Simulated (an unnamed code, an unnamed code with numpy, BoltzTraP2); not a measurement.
# Carriers in AgCl (Chlorargyrite), part 2 of 2

How do electrons and holes move in AgCl (Chlorargyrite)? Find the band edges, their curvature and the transport coefficients against doping.

unnamed code; DFT LDA, scalar-relativistic, plane waves, PAW.

So far, gap on the ground-state mesh (eV): step 2 (a first look on a coarse mesh) 0.612; step 3 (relaxing cell and atoms, k-mesh 8×8×8, smearing width 0.02 eV) 0.627. The relaxed cell has a = 5.354 Å (conventional setting).

The database entry behind the starting cell differs from later determinations by our own check (an axis about 1.4 % short against later determinations), so it need not match the best structure at ambient conditions.

### 5. Bands over the whole zone

A mesh of 22×22×22 points at fixed density shows where the extrema lie and feeds the interpolation.

The input, input.yaml:

```yaml
crystal:
  lattice:
    - [0.0, 2.6770675491, 2.6770675491]
    - [2.6770675491, 0.0, 2.6770675491]
    - [2.6770675491, 2.6770675491, 0.0]
  atoms:
    - { symbol: Ag, position: [0.0, 0.0, 0.0] }
    - { symbol: Cl, position: [0.5, 0.5, 0.5] }
kpoints:
  mp_grid: { grid: [8, 8, 8] }
  band_path:
    path:
      - [[0.0, 0.0, 0.0], [0.5, 0.0, 0.5], [0.625, 0.25, 0.625]]
      - [[0.375, 0.375, 0.75], [0.0, 0.0, 0.0], [0.5, 0.5, 0.5], [0.5, 0.25, 0.75], [0.5, 0.0, 0.5]]
    npoints: 8
hamiltonian:
  xc: lda
scf:
  occupations: { method: gaussian, width: 0.01 }
  n_extra_bands: 8
output:
  eigenvalues: true
  boltztrap: { nscf_kmesh: [22, 22, 22] }
checkpoint:
  read: start.run
  write: ck
  compress: false
  write_wavefunctions: false
  write_every: 100000
```

Started as:

```console
> dft run input.yaml --threads 2 --pin off --max-ram 5120MiB --backend cpu --events-out ev --progress --plain --runs-dir out
```

Numbers of over 12 decimals in the logs are rounded to 6 here.

Log:

```text
[...]
Crystal: 2 atoms, lattice volume = 38.371 Å³
Basis set: ecut = 420 eV, 749 PW (Γ)
Bands: 21, of which v1, the nominal top of the filled ones, is band 13 counted from 1 (12 counted from 0)
Symmetry: 48 space group operations
[...]
k-points: 29 of 512
[...]
SCF iter   2: F=-8502.927860 eV  HF=-8502.927860 eV  |F-HF|=1.64e-11  |Δ(HF+E_count)|=   1.16e-8  Δρ=2.07e-7  dr2=2.03e-11  ethr=1.00e-12  ⟨swp⟩=4.9  Hψ=1965  notcnv=0
SCF 1 converged in 2 iterations: F = -8502.927860 eV  dr2 = 2.03e-11
[...]
NSCF: frozen V_eff on 50 k-points
[...]
SCF converged after 2 iterations
Free energy (F): -8502.927860 eV
[...]
Internal energy: -8502.927860 eV  (E = F + TS)
E sigma→0 (E₀):  -8502.927860 eV
Fermi energy:    10.009440 eV
[...]
--- Band table (eV; the first three rows and the last of 29) ---
  k-point 0: bands = [... 9 lower, 6.7387, 6.9417, 6.9417, 6.9417, 10.3226, 20.2021, 20.2021, 20.2021, ... 4 higher]
  k-point 1: bands = [... 9 lower, 6.7643, 7.0743, 7.7911, 7.7911, 11.1309, 18.8146, 19.9095, 19.9095, ... 4 higher]
  k-point 2: bands = [... 9 lower, 6.9319, 7.2501, 8.7041, 8.7041, 12.5233, 17.2198, 18.5602, 18.5602, ... 4 higher]
  k-point 28: bands = [... 9 lower, 7.2824, 7.3411, 7.3763, 8.1651, 13.8171, 17.3519, 17.3519, 17.4719, ... 4 higher]
```

Run time: 4.1 s. Hardware: 2 threads of Arm Neoverse V2, shared host; peak memory 0.35 GiB; 7.8 s of CPU time.

The electronic bands at the labelled points (eV, zero at the Fermi level of the run; v1 is the highest filled band, c1 the lowest empty one):

```csv
point,v4,v3,v2,v1,c1,c2
Γ,-3.27,-3.07,-3.07,-3.07,0.31,10.19
halfway,-3.15,-2.43,-2.43,-1.95,3.13,6.78
X,-3.02,-2.67,-2.67,-2.50,1.58,7.32
halfway,-2.69,-2.63,-2.50,-2.40,2.00,7.20
U,-2.75,-2.53,-2.30,-1.62,2.99,6.69
jump to K,-2.75,-2.53,-2.30,-1.62,2.99,6.69
halfway,-2.93,-2.41,-2.37,-0.61,3.44,6.75
Γ,-3.27,-3.07,-3.07,-3.07,0.31,10.19
halfway,-3.08,-2.76,-1.30,-1.30,2.51,7.21
L,-2.83,-2.44,-0.31,-0.31,3.34,6.61
halfway,-2.83,-2.52,-1.52,-0.95,4.58,4.96
W,-2.73,-2.67,-2.63,-1.84,3.81,7.34
halfway,-2.67,-2.67,-2.65,-2.13,2.44,7.19
X,-3.02,-2.67,-2.67,-2.50,1.58,7.32
```

The electronic bands as a text plot (rows in eV, shown from -6.6 to 5.0 only):

```
    4.7 |                   ++                        +
    4.2 |                     ++                     + +
    3.8 |                  +                        +   ++++
    3.3 |     ++                +              +++++        +
    2.8 |       ++       ++                  ++
    2.3 |    +    +     +        ++         +                +
    1.8 |          ++ ++                   +                  +++
    1.4 |  ++        +             ++    ++
    0.9 | +                          +
    0.4 |+                            +++
   -0.1 |                                        *
   -0.6 |                   *****              ** ****
   -1.1 |                  *     **          **      ***
   -1.5 |                 *                **         * **
   -2.0 |  ********      *         **    **            ** ****
   -2.5 | ****************************  *    ********************
   -3.0 |**  **********  ********************************* *** **
   -3.5 |*********    ***          ********                   ***
   -3.9 | *************          *****   **                     *
   -4.4 |  **         ***       *  **      *                 ***
   -4.9 |               ***********        *****      ********
   -5.4 |    *     ************* **         *   *****************
   -5.9 |     *****        ******            **       ***
   -6.3 |                                      *******
         Γ           X  U|K            Γ         L        W     X
```

On this path the gap is indirect, 0.63 eV, with the valence top at L and the conduction bottom at Γ. The least direct gap is 3.14 eV.

### 6. Effective masses

Central differences along 13 directions give the curvature at each extremum. Two step lengths are used, which the caption names.

input.yaml, the sections that differ from step 5:

```yaml
kpoints:
  mp_grid: { grid: [8, 8, 8] }
output:
  eigenvalues: true
  eigenstates:
    kpoints:
      - [0.0, 0.0, 0.0]
      - [0.0, 0.003408548, 0.003408548]
      - [0.003408548, 0.0, 0.003408548]
      - [0.003408548, 0.003408548, 0.0]
      - [0.002410208, 0.002410208, 0.004820415]
      - [-0.002410208, 0.002410208, 0.0]
      - [0.002410208, 0.004820415, 0.002410208]
      - [-0.002410208, 0.0, 0.002410208]
      [... 98 more points cut here ...]
# crystal, hamiltonian, scf, checkpoint: as in step 5
```

Log:

```text
[...]
Crystal: 2 atoms, lattice volume = 38.371 Å³
Basis set: ecut = 420 eV, 749 PW (Γ)
Bands: 21, of which v1, the nominal top of the filled ones, is band 13 counted from 1 (12 counted from 0)
Symmetry: 48 space group operations
[...]
k-points: 29 of 512
[...]
SCF iter   2: F=-8502.927860 eV  HF=-8502.927860 eV  |F-HF|=1.64e-11  |Δ(HF+E_count)|=   1.16e-8  Δρ=2.07e-7  dr2=2.03e-11  ethr=1.00e-12  ⟨swp⟩=4.9  Hψ=1965  notcnv=0
SCF 1 converged in 2 iterations: F = -8502.927860 eV  dr2 = 2.03e-11
[...]
SCF converged after 2 iterations
Free energy (F): -8502.927860 eV
[...]
Internal energy: -8502.927860 eV  (E = F + TS)
E sigma→0 (E₀):  -8502.927860 eV
Fermi energy:    10.009440 eV
[...]
--- Band table (eV; the first three rows and the last of 29) ---
  k-point 0: bands = [... 9 lower, 6.7387, 6.9417, 6.9417, 6.9417, 10.3226, 20.2021, 20.2021, 20.2021, ... 4 higher]
  k-point 1: bands = [... 9 lower, 6.7643, 7.0743, 7.7911, 7.7911, 11.1309, 18.8146, 19.9095, 19.9095, ... 4 higher]
  k-point 2: bands = [... 9 lower, 6.9319, 7.2501, 8.7041, 8.7041, 12.5233, 17.2198, 18.5602, 18.5602, ... 4 higher]
  k-point 28: bands = [... 9 lower, 7.2824, 7.3411, 7.3763, 8.1651, 13.8171, 17.3519, 17.3519, 17.4719, ... 4 higher]
```

Run time: 2.2 s. Hardware: 2 threads; peak memory 0.28 GiB.

Numbers from this step:

```yaml
gap: 0.6267 eV
least_direct_gap_at_the_extrema: 3.381 eV
```

Principal masses from central differences at 0.008 and 0.03 1/Å; none where several bands meet, where no mass tensor could be fitted or where the gap at the point is too small for a parabola. Band extrema:

```csv
band,point,k1,k2,k3,valleys in the zone,degeneracy,E - E_VBM (eV),direct gap there (eV),m1 (m_e),m2 (m_e),m3 (m_e),DOS mass of one valley (m_e),conductivity mass (m_e),non-parabolicity (1/eV)
conduction,Γ,0,0,0,1,1,0.6267,3.381,0.245,0.245,0.245,0.245,0.245,-
valence,L,0,0,-0.5,4,2,0,3.652,-,-,-,-,-,-
```

Cartesian directions of the cell. Directional masses, by row:

```csv
band,point,branch from the edge,offset from the edge (eV),m along 100 (m_e),m along 010 (m_e),m along 001 (m_e),m along 110 (m_e),m along 101 (m_e),m along 011 (m_e),m along 111 (m_e)
conduction,Γ,1,0,0.245,0.245,0.245,0.245,0.245,0.245,0.245
valence,L,1,0,5.19,5.19,5.19,1.09,0.98,0.98,0.613
valence,L,2,0,0.304,0.304,0.304,0.492,0.333,0.333,0.452
```

The band alignment (eV, zero at the valence-band maximum):

```csv
,energy (eV)
conduction Γ,0.63
valence L,0.00
valence L,0.00
```

The refined gap is 0.627 eV, within a few meV of the value on the ground-state mesh.

### 7. Boltzmann transport at constant relaxation time

Boltzmann transport with one relaxation time: doping only moves the chemical potential, and τ drops out of the Seebeck and Hall coefficients.

This step: DFT LDA, scalar-relativistic, plane waves, PAW (unnamed code with numpy post-processing).

This step gave:

| Item | Value |
| --- | --- |
| hole density-of-states mass at 300 K | 5.23 m_e, all valleys |
| electron density-of-states mass at 300 K | 0.256 m_e, all valleys; rough where light |
| gap used | 0.6267 eV |

Rigid bands, constant relaxation time; rows that the mesh does not resolve are left out; x, y and z agree. Transport, by row, the first 40 of 46 rows:

```csv
T (K),"doping (cm^-3, + holes)",mu - E_VBM (eV),S x (uV/K),sigma/tau x (1/(Ω m s)),kappa_e/tau x (W/(m K s)),S² sigma/tau x (W/(m K² s)),"R_H, B along z (cm³/C)",Lorenz number (1e-8 V²/K²),conductivity mass (m_e),minority/majority carriers,mean S with tau ~ 1/DOS (uV/K)
300,-1.00e21,1.796,-8.7,7.40e19,5.45e14,5.57e9,-0.00612,2.45,0.381,2.00e-31,-0.4
300,-3.00e20,1.214,-18.4,2.74e19,1.99e14,9.24e9,-0.0207,2.42,0.309,4.00e-21,-9.5
300,-1.00e20,0.9244,-36.3,1.01e19,7.22e13,1.32e10,-0.0624,2.39,0.28,8.90e-16,-22
300,-3.00e19,0.7612,-73.5,3.25e18,2.18e13,1.76e10,-0.208,2.24,0.26,1.60e-12,-43.7
300,-1.00e19,0.6836,-135.1,1.12e18,6.81e12,2.04e10,-0.623,2.02,0.251,9.80e-11,-101.6
300,-3.00e18,0.6332,-225.5,3.38e17,1.90e12,1.72e10,-2.08,1.88,0.25,2.30e-9,-187.6
300,-1.00e18,0.5991,-316.2,1.12e17,6.18e11,1.12e10,-6.25,1.83,0.251,2.60e-8,-276.4
300,-1.00e17,0.5369,-512.7,1.12e16,6.10e10,2.95e9,-62.5,1.81,0.251,2.90e-6,-471.9
300,1.00e17,0.207,913.9,4.38e15,2.48e10,3.65e9,51.2,1.89,0.644,2.90e-6,856.7
300,1.00e18,0.1474,715.5,4.37e16,2.47e11,2.24e10,5.12,1.88,0.644,2.90e-8,660.4
300,3.00e18,0.119,620.9,1.31e17,7.41e11,5.06e10,1.71,1.88,0.644,3.20e-9,565.9
300,1.00e19,0.0877,517.4,4.37e17,2.47e12,1.17e11,0.512,1.89,0.645,2.90e-10,462.5
300,3.00e19,0.0587,423.4,1.31e18,7.42e12,2.35e11,0.17,1.89,0.646,3.10e-11,368.8
300,1.00e20,0.0258,322,4.34e18,2.48e13,4.50e11,0.0508,1.9,0.649,2.60e-12,268.4
300,3.00e20,-0.0076,233.5,1.28e19,7.44e13,7.01e11,0.0167,1.93,0.658,2.40e-13,183.1
300,1.00e21,-0.0549,146.8,4.16e19,2.45e14,8.97e11,0.0048,1.96,0.676,1.20e-14,110.5
600,-3.00e20,1.21,-36,2.72e19,3.88e14,3.53e10,-0.0207,2.38,0.311,2.20e-10,-17.9
600,-1.00e20,0.917,-70.7,9.99e18,1.35e14,5.00e10,-0.0623,2.26,0.282,1.90e-7,-40.3
600,-3.00e19,0.7448,-133.2,3.18e18,3.94e13,5.65e10,-0.208,2.07,0.266,1.70e-5,-89.6
600,-1.00e19,0.6511,-211.9,1.09e18,1.27e13,4.88e10,-0.624,1.95,0.259,3.20e-4,-166
600,-3.00e18,0.5754,-307.1,3.30e17,4.42e12,3.12e10,-2.06,2.23,0.257,0.0046,-262.5
600,-1.00e18,0.5166,-377.2,1.16e17,3.53e12,1.65e10,-5.78,5.06,-,0.041,-351.7
600,-1.00e17,0.4452,-235.3,3.66e16,7.71e12,2.03e9,-14.1,35.1,-,0.63,-465.1
600,1.00e17,0.4212,-8.4,2.98e16,9.33e12,2080000,-12,52.1,-,0.63,-500.5
600,1.00e18,0.3514,647.7,4.77e16,6.13e12,2.00e10,2.22,21.4,-,0.043,-528
600,3.00e18,0.2966,686.7,1.25e17,3.36e12,5.91e10,1.47,4.47,0.678,0.0051,-187.3
600,1.00e19,0.2344,601.4,4.10e17,4.59e12,1.48e11,0.475,1.86,0.687,4.60e-4,390
600,3.00e19,0.1773,508.6,1.23e18,1.20e13,3.18e11,0.159,1.63,0.688,5.10e-5,452.2
600,1.00e20,0.1138,405.5,4.09e18,3.93e13,6.72e11,0.0477,1.6,0.689,4.50e-6,370.2
600,3.00e20,0.0535,312.1,1.22e19,1.18e14,1.19e12,0.0158,1.61,0.692,4.70e-7,281.2
600,1.00e21,-0.021,212.3,4.02e19,3.96e14,1.81e12,0.00468,1.64,0.701,3.30e-8,189.4
900,-3.00e20,1.202,-53.8,2.70e19,5.61e14,7.83e10,-0.0207,2.31,0.313,1.10e-6,-26.8
900,-1.00e20,0.9037,-101.2,9.88e18,1.91e14,1.01e11,-0.0623,2.15,0.285,1.50e-4,-61.2
900,-3.00e19,0.7171,-174.9,3.13e18,6.38e13,9.59e10,-0.206,2.26,0.271,0.0055,-127.6
900,-1.00e19,0.6074,-231.2,1.15e18,4.98e13,6.17e10,-0.555,4.79,-,0.064,-205.3
900,-3.00e18,0.535,-191,5.70e17,7.69e13,2.08e10,-0.986,15,-,0.37,-270.8
900,-1.00e18,0.5083,-119.2,4.62e17,9.27e13,6.56e9,-1.06,22.3,-,0.71,-296.2
900,-1.00e17,0.4959,-70.4,4.28e17,9.96e13,2.12e9,-1.03,25.9,-,0.97,-307.9
900,1.00e17,0.4932,-58.2,4.21e17,1.01e14,1.43e9,-1.02,26.6,-,0.97,-310.4
900,1.00e18,0.481,1.4,3.99e17,1.06e14,819000,-0.939,29.6,-,0.71,-321.7
```

Mean of the diagonal. Table of Seebeck coefficient by p-type doping:

```csv
p-type doping (cm^-3),300 K (μV/K),600 K (μV/K),900 K (μV/K)
1.0e17,914,-8.4,-58.2
1.0e18,716,648,1.4
3.0e18,621,687,146
1.0e19,517,601,448
3.0e19,423,509,520
1.0e20,322,406,442
3.0e20,234,312,351
1.0e21,147,212,248
```

Density of states against energy, zero at the valence-band maximum; read off at these points:

```csv
energy (eV),density of states (states/eV/cell)
-1.50,2.09
-1.44,2.07
-1.40,1.83
-1.38,2.00
-1.30,1.75
-1.20,1.72
-1.10,1.60
-1.02,1.74
-1.00,1.60
-0.96,1.71
-0.90,1.65
-0.80,1.62
-0.74,1.64
-0.70,1.47
-0.60,1.47
-0.50,1.43
-0.40,1.47
-0.30,1.38
-0.20,1.41
-0.10,1.41
0.00,0.062
0.10,0
0.20,0
0.30,0
0.40,0
0.50,0
0.60,0
0.70,0.00700
0.80,0.013
0.90,0.018
1.00,0.024
1.10,0.034
1.20,0.0290
1.30,0.049
1.40,0.0310
1.50,0.049
1.60,0.056
1.70,0.0560
1.80,0.074
1.90,0.0780
2.00,0.129
2.10,0.19
```

The hot, lightly doped rows show conduction by both carriers. Its onset is set by the gap, which a semilocal level does not get right.

Settings: bands on 22×22×22 points, 2036 star functions (5 a point), sums on 120×120×120; no shift of the gap.

The thermal density-of-states mass of electrons, 0.26 mₑ, agrees with 0.24 mₑ from the curvature and the valley count.

### 8. BoltzTraP2

A public code on the same bands checks the own sums.

This step: DFT LDA, scalar-relativistic, plane waves, PAW; rigid bands, constant relaxation time (BoltzTraP2 26.3.1).

Started as:

```console
> btp2 -vv -n 2 interpolate -m 10 -e -0.1 -E 0.1 boltztrap.boltztrap
> btp2 -vv -n 2 integrate interpolation.bt2 300:801:250
```

Log:

```text
[... loader messages cut ...]
INFO    │ successfully loaded a VASP calculation
INFO    │ Fermi energy: 0.367840
INFO    │ Number of independent second-order linear response tensors: 1
INFO    │ Nvalence (before BANDANA) = 26.0
INFO    │ BANDANA output
INFO    │ 9 0.246475 0.269778 True
INFO    │ 10 0.255104 0.281816 True
INFO    │ 11 0.255104 0.356319 True
INFO    │ 12 0.255104 0.356319 True
INFO    │ 13 0.379349 0.547686 True
INFO    │ Nvalence (after BANDANA chops off low and high lying bands) = 8.0
INFO    │ there are 328 irreducible k points in the input
INFO    │ 3280 irreducible k points have been requested
INFO    │ 48 unique rotations
INFO    │ 157440 total k points in the sphere
INFO    │ 3718 irreducible k points have been generated
INFO    │ the interpolation took 1.63 s
INFO    │ about to save the results to <dir>
INFO    │ saving the results took 0.182 s
INFO    │ successfully loaded a BT2 calculation
INFO    │ Fermi energy: 0.367840
INFO    │ sucessfully loaded interpolation.bt2
INFO    │ rebuilding the bands took 1.47 s
INFO    │ computing the DOS took 0.851 s
INFO    │ smoothing the DOS took 0.00049 s
INFO    │ Temperatures: [300. 550. 800.]
INFO    │ Fermi level from DFT: 0.367840
INFO    │ Refined Fermi level: 0.367868
INFO    │ Intrinsic chemical potential for each T: [0.36786794 0.36786794 0.37372083]
INFO    │ Chemical potentials: [0.2700276  0.27050256 0.27097751 0.27145246 0.27192742 0.27240237
INFO    │  ...
INFO    │ computing the FD moments took 0.13 s
INFO    │ trace output file: interpolation.trace
INFO    │ conductivity/seebeck output file: interpolation.condtens
INFO    │ Hall coefficient output file: interpolation.halltens
INFO    │ JSON output file: interpolation.btj
```

The job ended after 7.5 s (2 threads; peak memory 0.89 GiB; 9.1 s of CPU time).

Resolved: 1.6 or more steps of the interpolation mesh to the thermal or Fermi wavevector, and some 400 points in the thermal shell; interpolated between the rows of .condtens and .halltens to the stated doping; x, y and z agree. Transport, by row:

```csv
T (K),"doping (cm^-3, + holes)",mu - E_VBM (eV),S x (uV/K),sigma/tau x (1/(Ω m s)),kappa_e/tau x (W/(m K s)),"R_H xyz, B along z (cm³/C)",resolved by the mesh
300,-1.00e21,1.796,-8,7.33e19,5.53e14,-0.00617,yes
300,-3.00e20,1.215,-18.1,2.77e19,1.93e14,-0.0204,yes
300,-1.00e20,0.9261,-35.6,1.01e19,7.15e13,-0.062,no
300,-3.00e19,0.7607,-72.4,3.21e18,2.12e13,-0.211,no
300,-1.00e19,0.6823,-131.9,1.12e18,6.65e12,-0.623,no
300,-1.00e18,0.5978,-315.2,1.13e17,6.05e11,-6.19,no
300,1.00e18,0.1475,714.6,4.36e16,2.47e11,5.14,yes
300,1.00e19,0.0877,516.5,4.36e17,2.48e12,0.513,yes
300,3.00e19,0.0587,422.6,1.31e18,7.44e12,0.171,yes
300,1.00e20,0.0257,321.2,4.33e18,2.49e13,0.0509,yes
300,3.00e20,-0.0077,232.7,1.28e19,7.48e13,0.0167,yes
300,1.00e21,-0.0552,146.7,4.15e19,2.47e14,0.00483,yes
550,-1.00e21,1.79,-18.4,7.39e19,1.02e15,-0.00613,yes
550,-3.00e20,1.211,-33.2,2.72e19,3.59e14,-0.0207,yes
550,-1.00e20,0.9201,-66.3,1.00e19,1.26e14,-0.0623,yes
550,-3.00e19,0.7482,-123.6,3.14e18,3.67e13,-0.212,yes
550,-1.00e19,0.6569,-199.3,1.08e18,1.16e13,-0.631,yes
550,-1.00e18,0.5296,-381.6,1.12e17,1.76e12,-6.14,yes
550,1.00e18,0.317,742.1,4.31e16,2.10e12,3.98,yes
550,1.00e19,0.2083,593.2,4.13e17,3.90e12,0.482,yes
550,3.00e19,0.1559,499.2,1.24e18,1.12e13,0.161,yes
550,1.00e20,0.0975,396.1,4.12e18,3.72e13,0.0482,yes
550,3.00e20,0.0418,303.1,1.23e19,1.12e14,0.016,yes
550,1.00e21,-0.028,204.4,4.04e19,3.73e14,0.0047,yes
800,-1.00e21,1.78,-29.1,7.38e19,1.51e15,-0.00614,yes
800,-3.00e20,1.206,-48.1,2.71e19,5.08e14,-0.0207,yes
800,-1.00e20,0.91,-92.4,9.92e18,1.73e14,-0.0624,yes
800,-3.00e19,0.7272,-163.3,3.10e18,5.26e13,-0.21,yes
800,-1.00e19,0.6204,-237,1.08e18,2.52e13,-0.611,yes
800,-1.00e18,0.4971,-183,2.64e17,4.49e13,-2.02,yes
800,1.00e18,0.4498,75.2,2.00e17,5.83e13,-1.53,yes
800,1.00e19,0.341,563.1,4.31e17,3.14e13,0.322,yes
800,3.00e19,0.2663,529.3,1.20e18,2.39e13,0.15,yes
800,1.00e20,0.1823,433.5,3.98e18,5.05e13,0.0468,yes
800,3.00e20,0.1034,340.1,1.19e19,1.44e14,0.0156,yes
800,1.00e21,0.009,238.3,3.92e19,4.83e14,0.00464,yes
```

Where its mesh resolves the carriers it lies within 1 µV/K of the own sums, in the mean over directions.

### 9. Summary of results

```json
{"gap": "0.627 eV, indirect", "valence-band maximum": "L", "conduction-band minimum": "Γ", "electron masses (mₑ)": "0.245, 0.245, 0.245", "hole valleys": "4", "hole masses along [100], from the top branch down (mₑ)": "5.19, 0.304", "hole masses along [111], from the top branch down (mₑ)": "0.613, 0.452", "Seebeck coefficient at 300 K, n-type 1e19 cm⁻³ (x, y, z)": "-135, -135, -135 µV/K", "Seebeck coefficient at 300 K, p-type 1e19 cm⁻³ (x, y, z)": "517, 517, 517 µV/K"}
```

What this shows: AgCl (Chlorargyrite) has an indirect gap of 0.63 eV at this level, from L to Γ, with conductivity masses of 0.24 mₑ (from the curvature) for electrons and 0.64 mₑ (thermal average) for holes. The conduction valley is nearly isotropic. The valence top is 2-fold degenerate, so holes have several branches whose masses depend on direction. At 1e20 cm⁻³ and 300 K the power factor over τ is larger for holes, by a factor of 34; equal relaxation times are assumed, which favours heavy bands. At low doping and high temperature, carriers excited across this gap cut the Seebeck coefficient and raise the Lorenz number. BoltzTraP2 and the finer own interpolation differ by 1 µV/K in the median over 8 shared points, 1 at most. Between 1e17 and 1e18 cm⁻³ the Seebeck coefficient of holes falls by 198 µV/K, the (k/e) ln 10 = 198 µV/K a decade of a non-degenerate gas. Semilocal functionals usually give gaps that are too small, and light masses that are too light along with them. Spin–orbit coupling is left out, which can shift and split bands of the heavier elements.

[Launcher and loader lines and one remark on files are left out of these logs.]

[Logs are printed without paths, hosts, clocks, repeated set-up lines and the standing remarks that a program may print on its own settings, such as how far it seeks lower states.]

[Hosts, paths, dates, database ids (printed as entryN), source tags and the programs' standing remarks are cut or masked in the printed files.]
